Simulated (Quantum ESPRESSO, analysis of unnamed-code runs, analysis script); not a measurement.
## V_F in CdF2 (Fm-3m): levels and formation energies (Quantum ESPRESSO)

At which Fermi levels does V_F in CdF2 (Fm-3m) change its charge? Model: a cell of 48 host atoms with 1 F taken out.

Method: Quantum ESPRESSO plane-wave DFT, PBEsol, GBRV 1.5 PBEsol potentials, in Quantum ESPRESSO 7.5.

**1. The starting structure**

The cell holds 47 atoms: 16 Cd and 31 F. Its edges and angles: a = 9.326 Å, b = 9.326 Å, c = 9.326 Å, α = 109.5°, β = 109.5°, γ = 109.5°. It derives from CdF2 (space group Fm-3m). Nearest the centre at fractional (0.500, 0.750, 0.500): Cd7 at 2.33 Å, Cd12 at 2.33 Å, Cd16 at 2.33 Å, Cd9 at 2.33 Å, F40 at 2.69 Å, F39 at 2.69 Å, F47 at 2.69 Å, F38 at 2.69 Å.

As a file:

```
CELL_PARAMETERS angstrom
-5.38460 5.38460 5.38460
5.38460 -5.38460 5.38460
5.38460 5.38460 -5.38460
ATOMIC_POSITIONS crystal
Cd 0.00000 0.00000 0.00000
Cd 0.00000 0.25000 0.75000
Cd 0.00000 0.50000 0.50000
Cd 0.00000 0.75000 0.25000
Cd 0.25000 0.00000 0.75000
Cd 0.25000 0.25000 0.50000
Cd 0.25000 0.50000 0.25000
Cd 0.25000 0.75000 0.00000
Cd 0.50000 0.00000 0.50000
Cd 0.50000 0.25000 0.25000
Cd 0.50000 0.50000 0.00000
Cd 0.50000 0.75000 0.75000
Cd 0.75000 0.00000 0.25000
Cd 0.75000 0.25000 0.00000
Cd 0.75000 0.50000 0.75000
Cd 0.75000 0.75000 0.50000
F 0.00000 0.00000 0.75000
F 0.00000 0.25000 0.50000
F 0.00000 0.50000 0.25000
F 0.00000 0.75000 0.00000
F 0.25000 0.00000 0.50000
F 0.25000 0.25000 0.25000
F 0.25000 0.50000 0.00000
F 0.25000 0.75000 0.75000
F 0.50000 0.00000 0.25000
F 0.50000 0.25000 0.00000
F 0.50000 0.50000 0.75000
F 0.75000 0.00000 0.00000
F 0.75000 0.25000 0.75000
F 0.75000 0.50000 0.50000
F 0.75000 0.75000 0.25000
F 0.00000 0.00000 0.25000
F 0.00000 0.25000 0.00000
F 0.00000 0.50000 0.75000
F 0.00000 0.75000 0.50000
F 0.25000 0.00000 0.00000
F 0.25000 0.25000 0.75000
F 0.25000 0.50000 0.50000
F 0.25000 0.75000 0.25000
F 0.50000 0.00000 0.75000
F 0.50000 0.25000 0.50000
F 0.50000 0.50000 0.25000
F 0.50000 0.75000 0.00000
F 0.75000 0.00000 0.50000
F 0.75000 0.25000 0.25000
F 0.75000 0.50000 0.00000
F 0.75000 0.75000 0.75000
```

The host's dielectric constants go in as inputs: 2.90 for the electrons alone, 8.38 with the ions, from a response run on this crystal (DFPT, PBEsol, ph.x of Quantum ESPRESSO) at that run's own cell.

The cell's shortest repeat is 9.3 Å.

**2. Quantum ESPRESSO: the charge states**

Each charge needs its own total energy at its own relaxed structure. These runs start from structures relaxed at a lower cutoff in the same cell. A uniform background keeps charged cells neutral.

Method: Quantum ESPRESSO plane-wave DFT, PBEsol, GBRV 1.5 PBEsol potentials. One state in full; the table below says how the others differ.

The input, pw.in:

```
&CONTROL
  calculation = 'relax'
  prefix = 'pwscf'
  outdir = './tmp'
  pseudo_dir = './pseudo'
  tprnfor = .true.
  disk_io = 'low'
  nstep = 70
  forc_conv_thr = 0.00097
  etot_conv_thr = 0.0001
/
&SYSTEM
  ibrav = 0
  nat = 47
  ntyp = 2
  ecutwfc = 40
  ecutrho = 324
  nbnd = 209
  occupations = 'fixed'
  tot_charge = -1
  nosym = .true.
/
&ELECTRONS
  conv_thr = 5d-08
  electron_maxstep = 100
  mixing_beta = 0.5
/
&IONS
  ion_dynamics = 'bfgs'
/
ATOMIC_SPECIES
Cd   112.4140 cd_pbesol_v1.uspp.F.UPF
F     18.9984 f_pbesol_v1.4.uspp.F.UPF
CELL_PARAMETERS angstrom
  -5.3846009744    5.3846009744    5.3846009744
   5.3846009744   -5.3846009744    5.3846009744
   5.3846009744    5.3846009744   -5.3846009744
ATOMIC_POSITIONS crystal
Cd     0.0058301375    0.0073232848    0.0066671532
Cd     0.0055982847    0.2564628336    0.7571934623
[... 4 atom lines left out ...]
Cd     0.2762263617    0.5270791193    0.2780722777
[... 1 atom line left out ...]
Cd     0.4997901188   -0.0264060979    0.5015768762
[... 2 atom lines left out ...]
Cd     0.4996111956    0.7507908080    0.7176311139
[... 3 atom lines left out ...]
Cd     0.7252861941    0.7503584473    0.5014303973
[... 10 atom lines left out ...]
F      0.5002391091    0.4911203906    0.7396516744
F      0.7596291738    0.0096928813   -0.0009056975
[... 9 atom lines left out ...]
F      0.2390381246    0.4892928998    0.4987546728
F      0.2431879426    0.7504812654    0.2433088603
F      0.5002100322    0.0118317813    0.7602076690
[... 1 atom line left out ...]
F      0.5006182997    0.4953258135    0.2448571864
[... 1 atom line left out ...]
F      0.7556077638    0.0057112152    0.4999526523
[... 2 atom lines left out ...]
F      0.7600743924    0.7503825339    0.7585634593
K_POINTS crystal
1
0.25 0.25 0.25 1.0
```

The input, pp_potential.in:

```
&INPUTPP
  prefix = 'pwscf'
  outdir = './tmp'
  filplot = 'potential.dat'
  plot_num = 11
/
&PLOT
  nfile = 1
  filepp(1) = 'potential.dat'
  iflag = 3
  output_format = 6
  fileout = 'potential.cube'
/
```

Launch:

```
OMP_NUM_THREADS=1 mpirun -n 4 pw.x -in pw.in > pw.out
OMP_NUM_THREADS=1 mpirun -n 4 pp.x -in pp_potential.in > pp_potential.out
```

Output:

```text
[shortened: banners, details of potentials and solvers, and blank lines are left out]
     one sub-group per band group will be used
     scalapack distributed-memory algorithm (size of sub-group:  2*  2 procs)
     bravais-lattice index     =            0
     lattice parameter (alat)  =      17.6243  a.u.
     unit-cell volume          =    4214.2197 (a.u.)^3
     number of atoms/cell      =           47
     number of atomic types    =            2
     number of electrons       =       410.00
     number of Kohn-Sham states=          209
     kinetic-energy cutoff     =      40.0000  Ry
     charge density cutoff     =     324.0000  Ry
     scf convergence threshold =      5.0E-08
     mixing beta               =       0.5000
     number of iterations used =            8  plain     mixing
     energy convergence thresh.=      1.0E-04
     force convergence thresh. =      9.7E-04
     Exchange-correlation= SLA  PW   PSX  PSC
                           (   1   4  10   8   0   0   0)
     nstep                     =           70
     crystal axes: (cart. coord. in units of alat)
               a(1) = (  -0.577350   0.577350   0.577350 )
               a(2) = (   0.577350  -0.577350   0.577350 )
               a(3) = (   0.577350   0.577350  -0.577350 )
     PseudoPot. # 1 for Cd read from file:
     cd_pbesol_v1.uspp.F.UPF
     Pseudo is Ultrasoft + core correction, Zval = 12.0
[...]
PseudoPot. # 2 for F  read from file:
     f_pbesol_v1.4.uspp.F.UPF
     Pseudo is Ultrasoft, Zval =  7.0
     atomic species   valence    mass     pseudopotential
     Cd               12.00   112.41400     Cd( 1.00)
     F                 7.00    18.99840     F ( 1.00)
[...]
k = 0.4330 0.4330 0.4330 ( 17940 PWs)   bands (ev):
   -16.0257 -16.0217 -16.0170 -15.8916 -15.8177 -15.8127 -15.8080 -15.7189
[...]
highest occupied, lowest unoccupied level (ev):     7.5080    9.2042
!    total energy              =   -3337.45780475 Ry
     estimated scf accuracy    <       0.00000003 Ry
[...]
convergence has been achieved in  10 iterations
     Forces acting on atoms (cartesian axes, Ry/au):
     atom    1 type  1   force =    -0.00047132   -0.00049096    0.00037256
[...]
Total force =     0.004869     Total SCF correction =     0.000604
[...]
number of scf cycles    =   1
     number of bfgs steps    =   0
     energy             new  =   -3337.4578047460 Ry
     new trust radius        =       0.0017031360 bohr
[...]
ATOMIC_POSITIONS (crystal)
Cd               0.0058243192        0.0073184318        0.0066198685
[...]
Self-consistent Calculation
[...]
k = 0.4330 0.4330 0.4330 ( 17940 PWs)   bands (ev):
   -16.0243 -16.0217 -16.0175 -15.8918 -15.8158 -15.8118 -15.8093 -15.7193
[...]
highest occupied, lowest unoccupied level (ev):     7.5058    9.2047
!    total energy              =   -3337.45784847 Ry
[...]
convergence has been achieved in   6 iterations
     Forces acting on atoms (cartesian axes, Ry/au):
     atom    1 type  1   force =    -0.00014392   -0.00037831    0.00021326
[...]
Total force =     0.003968     Total SCF correction =     0.000026
[...]
bfgs converged in   3 scf cycles and   2 bfgs steps
[...]
End of BFGS Geometry Optimization
     Final energy             =   -3337.4578484693 Ry
[...]
ATOMIC_POSITIONS (crystal)
Cd               0.0058173319        0.0073186386        0.0065779711
[...]
JOB DONE.
```

The job ended after 2.7 min (4 MPI ranks of Arm Neoverse V1, shared host; peak memory 1.8 GiB).

The runs, on 4 MPI ranks of Arm Neoverse V1, shared host:

```tsv
charge	moment held (μB)	k-points	occupations	outcome	force calls	largest force component (eV/Å)	time
−1	no spin	one point at (¼, ¼, ¼)	fixed	converged	3	0.024	2.7 min
+1	no spin	one point at (¼, ¼, ¼)	fixed	converged	1	0.024	88 s
0	1	one point at (¼, ¼, ¼)	fixed	converged	6	0.021	10 min
```

**3. Corrections and levels**

A charged cell interacts with its periodic copies and the background. The energy of a point charge, screened by the host's static dielectric constant, removes the leading part. The potential at far atoms (Gaussian weight of 0.7 Å), less the host's and less the model's, gives a shift, which enters times the charge.

The host is the defect-free supercell at the same k-points; band edges come from the unit cell, dense mesh. Chemical potentials: Cd (hcp) and F (F2 molecule), in the same program.

Quantum ESPRESSO, by state, in eV:

```tsv
charge	moment (μB)	energy over the host, electrons at the valence top	point-charge term	shift at far sites	its spread	correction
−1	0	666.082	0.290	-0.044	0.248	0.335
+1	0	658.380	0.290	-0.158	0.198	0.132
0	1	662.542	0.000	-0.082	0.061	0.000
```

Potentials at atomic sites for charge −1, some of the atoms:

```tsv
atom	distance from the model charge, at the starting site (Å)	potential less the host's (eV)	point-charge model (eV)
Cd12	2.029	0.033	0.290
Cd16	2.095	-0.042	0.266
F39	2.768	-0.095	0.082
F40	2.810	-0.122	0.074
F24	3.808	-0.012	-0.046
F25	3.813	-0.051	-0.047
F21	3.817	-0.068	-0.047
F17	3.826	-0.084	-0.048
F41	4.423	0.300	-0.062
Cd11	4.505	-0.156	-0.085
Cd15	4.511	-0.158	-0.086
Cd4	4.513	-0.165	-0.086
Cd14	4.517	-0.157	-0.086
F18	5.364	0.195	-0.108
F46	6.013	-0.337	-0.113
F34	6.015	-0.332	-0.113
```

Levels between the charges obtained, the lowest state of each, in eV from the valence top:

```tsv
level	corrected	uncorrected
(+1/0)	4.029	4.162
(0/−1)	3.874	3.540
```

Limit set by the element alone; other compounds of these elements are not counted. Chemical potentials from the elements' reference states: Cd 0.00 eV, F -3.25 eV. Formation energy by charge state (Cd-rich; gap 2.90 eV):

```tsv
charge	at valence top (eV)	at conduction bottom (eV)	correction included (eV)
+1	-2.63	0.27	0.13
0	1.40	1.40	0.00
−1	5.28	2.38	0.33
```

(Fermi level (eV), lowest formation energy (eV)): (0.00, -2.63), (0.26, -2.37), (0.53, -2.10), (0.79, -1.84), (1.05, -1.58), (1.32, -1.31), (1.58, -1.05), (1.85, -0.78), (2.11, -0.52), (2.37, -0.26), (2.64, 0.01), (2.90, 0.27)

Limit set by the element alone; other compounds of these elements are not counted. Chemical potentials from the elements' reference states: F 0.00 eV, Cd -6.51 eV. Formation energy by charge state (F-rich; gap 2.90 eV):

```tsv
charge	at valence top (eV)	at conduction bottom (eV)	correction included (eV)
+1	0.62	3.52	0.13
0	4.65	4.65	0.00
−1	8.53	5.63	0.33
```

```tsv
Fermi level (eV)	lowest formation energy (eV)
0.00	0.62
0.26	0.89
0.53	1.15
0.79	1.41
1.05	1.68
1.32	1.94
1.58	2.21
1.85	2.47
2.11	2.73
2.37	3.00
2.64	3.26
2.90	3.52
```

**4. Outcome**

```
gap of the host                                                                                            : 2.90 eV
formation energy at charge plus 1, Fermi level at the valence top, the exchanged atoms from their elements : 0.62 eV
```

In words: With Quantum ESPRESSO, V_F has no stable level inside the gap between charges −1 and +1 (the lowest state changes at (+1/−1) 3.95 eV), in a gap of 2.90 eV. The largest correction, 0.335 eV at charge −1, is 0.290 eV from the point charge and 0.044 eV from the shift. Of the steps between neighbouring charges, (+1/0) (4.03 eV) and (0/−1) (3.87 eV) lie outside the gap. Where such a step puts a carrier into a host band, it costs more at these k-points than at the band edge (no band-filling term is applied), and its value means little; where the carrier stays bound, the too small gap or a large relaxation puts the step outside. At charge −1 and 0 the highest filled level, taken at these k-points, reaches the height of the host's conduction bottom or passes it, so a bound state there is at best a resonance with the band. The potential shift scatters over the far sites; times the charge that is up to 0.25 eV, a measure of how far the corrections hold. Under Cd-rich conditions the lowest formation energy of the charges run is negative for Fermi levels from 0.00 to 2.63 eV. The elemental reference is the F2 molecule, taken at 0 K, with no correction of the binding and no zero-point energy. Limits: one k-point off the zone centre stands for the whole zone; PBEsol makes the gap too small and tends to spread out bound carriers; spin–orbit coupling, which can matter with heavy atoms, is left out.

[Logs are printed without paths, hosts, clocks, repeated set-up lines and the standing remarks that a program may print on its own settings, such as how far it seeks lower states.]

[Hosts, paths, dates, database ids (printed as entryN), source tags and the programs' standing remarks are cut or masked in the printed files.]

[Where a table of states has a column of steps, it counts the stored structures, which are thinned; the runs took as many ionic steps or more.]

[For some hosts the program warned that the k-mesh of the response run may be too coarse for force constants and the static dielectric constant; such warnings are not shown here.]
